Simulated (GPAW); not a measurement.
**How the form of the self-energy moves the gap of CaF2 (Fluorite)**

How much does the gap of CaF2 (Fluorite) depend on the approximation to the self-energy?

Main program and level: GPAW 26.7.0; LDA and many-body steps on it, plane waves.

Report form: the programs' logs are mostly left out.

## (1) The structure

The structure is cubic, space group Fm-3m (No. 225). Conventional cell: a = 5.462 Å, b = 5.462 Å, c = 5.462 Å, α = 90.00°, β = 90.00°, γ = 90.00°. Nearest to Ca lie 8 F at 2.37 Å. F has 4 Ca at 2.37 Å nearest. Farther neighbours and most contacts between anions are not listed.

Structure file:

```cif
data_structure
_symmetry_space_group_name_H-M 'P 1'
_symmetry_Int_Tables_number 1
_cell_length_a 3.8622
_cell_length_b 3.8622
_cell_length_c 3.8622
_cell_angle_alpha 60.000
_cell_angle_beta 60.000
_cell_angle_gamma 60.000
_cell_volume 40.74
loop_
_atom_site_label
_atom_site_type_symbol
_atom_site_fract_x
_atom_site_fract_y
_atom_site_fract_z
_atom_site_occupancy
Ca1 Ca 0.00000 0.00000 0.00000 1
F2 F 0.25000 0.25000 0.25000 1
F3 F 0.75000 0.75000 0.75000 1
```

The cell and positions come from the Crystallography Open Database and are kept as given unless a step says otherwise.

## (2) Empty states on the mesh, 6×6×6 mesh, 224 bands

This step: GPAW 26.7.0; DFT, LDA, plane waves, PAW.

The sums over transitions need many empty states on a uniform mesh; this step solves for them.

run.py

```python
import json
import numpy as np
from gpaw.mpi import world
from gpaw import GPAW

calc = GPAW('gs.gpw').fixed_density(kpts={'size': (6, 6, 6), 'gamma': True},
    parallel={'domain': 1, 'band': 1},
    txt='nscf.txt')
calc.diagonalize_full_hamiltonian(nbands=224)
calc.write('full.gpw', mode='all')
res = {}
kpts = calc.get_ibz_k_points()
res['kpts'] = kpts
res['eigenvalues'] = [calc.get_eigenvalues(kpt=k) for k in range(len(kpts))]
res['n_electrons'] = calc.get_number_of_electrons()

if world.rank == 0:
    with open('result.json', 'w') as f:
        json.dump(res, f, default=lambda x: x.tolist())
```

Command:

```console
$ mpirun -n 12 gpaw python run.py
```

Elapsed: 11 s, on 12 MPI ranks of Arm Neoverse V1, shared host; peak memory 3.3 GiB; 2.2 min of CPU time.

Numbers from this step:

```
gap                                                           : 6.897 eV
k of the valence top                                          : 0.5, 0.5, 0
k of the conduction bottom                                    : 0, 0, 0
least direct gap                                              : 7.159 eV
k points computed                                             : 16
lowest point of the top converged band, above the valence top : 166.8055 eV
```

On this mesh the gap is 6.897 eV.

## (3) G0W0, Godby-Needs plasmon pole

G0W0 replaces the xc potential by the self-energy, built once from these orbitals. Only a window of levels is corrected, while the sums run over the empty bands that the input names.

This step: G0W0 with a vertex from the rALDA kernel on LDA, plane waves, PAW.

run.py

```python
import json
import numpy as np
from gpaw.mpi import world
from gpaw.response.g0w0 import G0W0

gw = G0W0('full.gpw',
    filename='gw',
    kpts=[0, 12],
    bands=(10, 14),
    ecut=175,
    nbands=214,
    integrate_gamma='WS',
    ppa=True,
    xc='rALDA',
    fxc_mode=None,
    fxc_modes=['GWP', 'GWS', 'GWG'],
    do_GW_too=True)
gw.calculate()
res = {mode: {k: v for k, v in r.items() if k != 'sigma_eskwn'}
       for mode, r in gw.all_results.items()}

if world.rank == 0:
    with open('result.json', 'w') as f:
        json.dump(res, f, default=lambda x: x.tolist())
```

Command:

```console
$ mpirun -n 12 gpaw python run.py
```

Elapsed: 8 min, on 12 MPI ranks; peak memory 10 GiB.

Numbers from this step:

| Quantity | Value |
| --- | --- |
| gap with the vertex in the polarisability | 10.01 eV |
| gap with the vertex in the self-energy | 10.90 eV |
| gap with the vertex in both | 10.57 eV |
| G0W0 gap on the points computed | 10.38 eV |
| least direct G0W0 gap on the computed points | 10.69 eV |
| Z at the valence top | 0.8025 |
| Z at the conduction bottom | 0.8864 |
| starting gap on the mesh | 6.897 eV |
| k of the valence top | 0.5, 0.5, 0 |
| k of the conduction bottom | 0, 0, 0 |

The gap on the mesh goes from 6.90 eV to 10.38 eV, a correction of +3.48 eV.

## (4) G0W0 with rALDA vertex

Changes to run.py since step 3:

```diff
@@ -9,4 +9,4 @@
     bands=(10, 14),
-    ecut=175,
-    nbands=214,
+    ecut=105,
+    nbands=99,
     integrate_gamma='WS',
@@ -14,5 +14,3 @@
     xc='rALDA',
-    fxc_mode=None,
-    fxc_modes=['GWP', 'GWS', 'GWG'],
-    do_GW_too=True)
+    fxc_mode='GWG')
 gw.calculate()
```

Command:

```console
$ mpirun -n 12 gpaw python run.py
```

The job ended after 97 s (12 MPI ranks; peak memory 6.3 GiB).

Numbers from this step:

| Item | Value |
| --- | --- |
| quasiparticle gap on the points computed | 10.48 eV |
| least direct quasiparticle gap on the computed points | 10.78 eV |
| Z at the valence top | 0.8078 |
| Z at the conduction bottom | 0.8983 |
| starting gap on the mesh | 6.897 eV |
| k of the valence top | 0.5, 0.5, 0 |
| k of the conduction bottom | 0, 0, 0 |

Against G0W0 in GPAW (6×6×6 mesh, 214 bands, screening to 175 eV, Godby-Needs plasmon pole), the gap moves by +0.097 eV.

## (5) The runs together

Times are wall times on 12 MPI ranks of Arm Neoverse V1, shared host, good to a factor of about two.

```tsv
run	mesh	bands	screening cutoff (eV)	DFT gap (eV)	gap on the mesh (eV)	direct (eV)	time
G0W0, Godby-Needs plasmon pole	6×6×6	214	175	6.897	10.381	10.690	8 min
G0W0 with rALDA vertex	6×6×6	99	105	6.897	10.478	10.781	97 s
```

## (6) Outcome

| Quantity | Value |
| --- | --- |
| G0W0, Godby-Needs plasmon pole | 10.381 eV |
| G0W0 with rALDA vertex | 10.478 eV |
| known limits | not at the basis limit |

**Reading.** G0W0 with rALDA vertex: +0.097 eV against G0W0, Godby-Needs plasmon pole, at other bands or cutoff, so not like for like. With the rALDA kernel as a vertex the gap is 10.01 eV (in the polarisability), 10.90 eV (in the self-energy) and 10.57 eV (in both), against 10.38 eV without. Bands and cutoff are finite, so the gap is not at the basis limit. The miss can reach some tenths of an eV and take either sign; the mesh is an error of its own. These stock PAW sets were not made for GW. In the G0W0 runs levels were corrected at 2 k points alone, so a gap called «on the mesh» is the least over those, and an edge elsewhere would be missed.

[Paths, hosts, dates, memory and timing lines, banners, echoed tables and standing remarks are left out of the program output.]

[Logs are printed without paths, hosts, clocks, repeated set-up lines and the standing remarks that a program may print on its own settings, such as how far it seeks lower states.]

[Runs of the session that timed out or met a known fault of the program may be left out.]

[Hosts, paths, dates, database ids (printed as entryN), source tags and the programs' standing remarks are cut or masked in the printed files.]
